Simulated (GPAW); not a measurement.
Consider KBiO3 (Pm-3m).

```xyz
5
Lattice="4.2842 0.0000 0.0000 0.0000 4.2842 0.0000 0.0000 0.0000 4.2842" Properties=species:S:1:pos:R:3 pbc="T T T"
Bi    2.1421    2.1421    2.1421
K     0.0000    0.0000    0.0000
O     0.0000    2.1421    2.1421
O     2.1421    0.0000    2.1421
O     2.1421    2.1421    0.0000
```

Absorber: atom 2, with 12 O at 3.03 Å (cuboctahedral, site symmetry m-3m). Method: GPAW, LDA, excited-electron core hole (neutral cell), 10-atom cell with 6.1 Å between holes, 7×7×7 k points, dipole transitions, Gaussian full width 0.9 eV up to 4 eV, rising linearly to 3.5 eV at 25 eV, without spin-orbit coupling.

What does the K K edge look like?

Main maxima up to 30 eV above the zero (height): 9.2 eV (3.82), 17.9 eV (0.77), 22.8 eV (1.59) and 28.0 eV (1.44). A K edge sees empty p states on the absorber. The total-energy difference is 3608.62 eV. One term is added: -19.73 eV, since the hole is spin-paired here and a spin-polarised one costs that much less in the free atom (computed apart). The photon energy is then 3588.89 eV. The tabulated edge of the element is 3608.4 eV. The functional leaves an error in such absolute values: in the free atom LDA prices this hole 11.1 eV below PBE (computed apart), and PBE is itself good to a few eV.

The K K spectrum (energy from the lowest empty level; intensity scaled to a mean of 1 over the first 20 eV):

| E (eV) | intensity |
| --- | --- |
| -2.0 | 0.00 |
| -1.5 | 0.00 |
| -1.0 | 0.00 |
| -0.5 | 0.00 |
| 0.0 | 0.00 |
| 0.5 | 0.00 |
| 1.0 | 0.00 |
| 1.5 | 0.00 |
| 2.0 | 0.00 |
| 2.5 | 0.00 |
| 3.0 | 0.01 |
| 3.5 | 0.08 |
| 4.0 | 0.25 |
| 4.5 | 0.33 |
| 5.0 | 0.43 |
| 5.5 | 0.71 |
| 6.0 | 1.11 |
| 6.5 | 1.51 |
| 7.0 | 1.62 |
| 7.5 | 1.70 |
| 8.0 | 2.23 |
| 8.5 | 3.12 |
| 9.0 | 3.76 |
| 9.5 | 3.70 |
| 10.0 | 3.20 |
| 10.5 | 2.68 |
| 11.0 | 2.13 |
| 11.5 | 1.51 |
| 12.0 | 0.95 |
| 12.5 | 0.55 |
| 13.0 | 0.34 |
| 13.5 | 0.28 |
| 14.0 | 0.31 |
| 14.5 | 0.38 |
| 15.0 | 0.45 |
| 15.5 | 0.52 |
| 16.0 | 0.59 |
| 16.5 | 0.66 |
| 17.0 | 0.72 |
| 17.5 | 0.76 |
| 18.0 | 0.77 |
| 18.5 | 0.75 |
| 19.0 | 0.71 |
| 19.5 | 0.69 |
| 20.0 | 0.73 |
| 20.5 | 0.83 |
| 21.0 | 1.01 |
| 21.5 | 1.23 |
| 22.0 | 1.43 |
| 22.5 | 1.56 |
| 23.0 | 1.59 |
| 23.5 | 1.50 |
| 24.0 | 1.36 |
| 24.5 | 1.22 |
| 25.0 | 1.12 |
| 25.5 | 1.11 |
| 26.0 | 1.16 |
| 26.5 | 1.26 |
| 27.0 | 1.35 |
| 27.5 | 1.42 |
| 28.0 | 1.44 |
| 28.5 | 1.42 |
| 29.0 | 1.37 |
| 29.5 | 1.34 |
| 30.0 | 1.33 |
| 30.5 | 1.35 |
| 31.0 | 1.39 |
| 31.5 | 1.43 |
| 32.0 | 1.46 |

The unit cell's mesh shows no gap over 0.35 eV. That is right for a metallic compound; for a small-gap or correlated insulator it would be the fault of the functional or of the assumed magnetic order, and the hole would be screened too well. The holes are only 6.1 Å apart, so the shape is probably not converged with cell size; no larger cell was run here. Lifetime broadening is put in by hand, and intensities beyond about 20 eV depend on it and on the partial waves. The structure is a computed Materials Project entry and may be a hypothetical form.

Measured cost of the runs behind these results (GPAW, LDA, KBiO3, cutoff 500 eV), all on 2 MPI ranks of Arm Neoverse V2, shared host:

| run | atoms | k-mesh | spectrum's k-mesh | empty bands | core hole | wall time |
| --- | --- | --- | --- | --- | --- | --- |
| SCF | 5 | 6×6×6 | – | – | – | 11 s |
| core-level spectrum | 10 | 5×5×5 | 7×7×7 | 96 | XCH | 2.3 min |

[Banner, clock and machine lines of the logs are left out without a mark of their own.]

[Logs are printed without paths, hosts, clocks, repeated set-up lines and the standing remarks that a program may print on its own settings, such as how far it seeks lower states.]

[Hosts, paths, dates, database ids (printed as entryN), source tags and the programs' standing remarks are cut or masked in the printed files.]

[Lists of maxima count a maximum above −3 eV only where it reaches 4 % of the highest in the window and stands out from its surroundings by 2 % of it (1.5 % where it reaches 55 %); shoulders and weaker maxima are passed over, and of the rest the first, up to two pre-edge ones and the few strongest are named.]
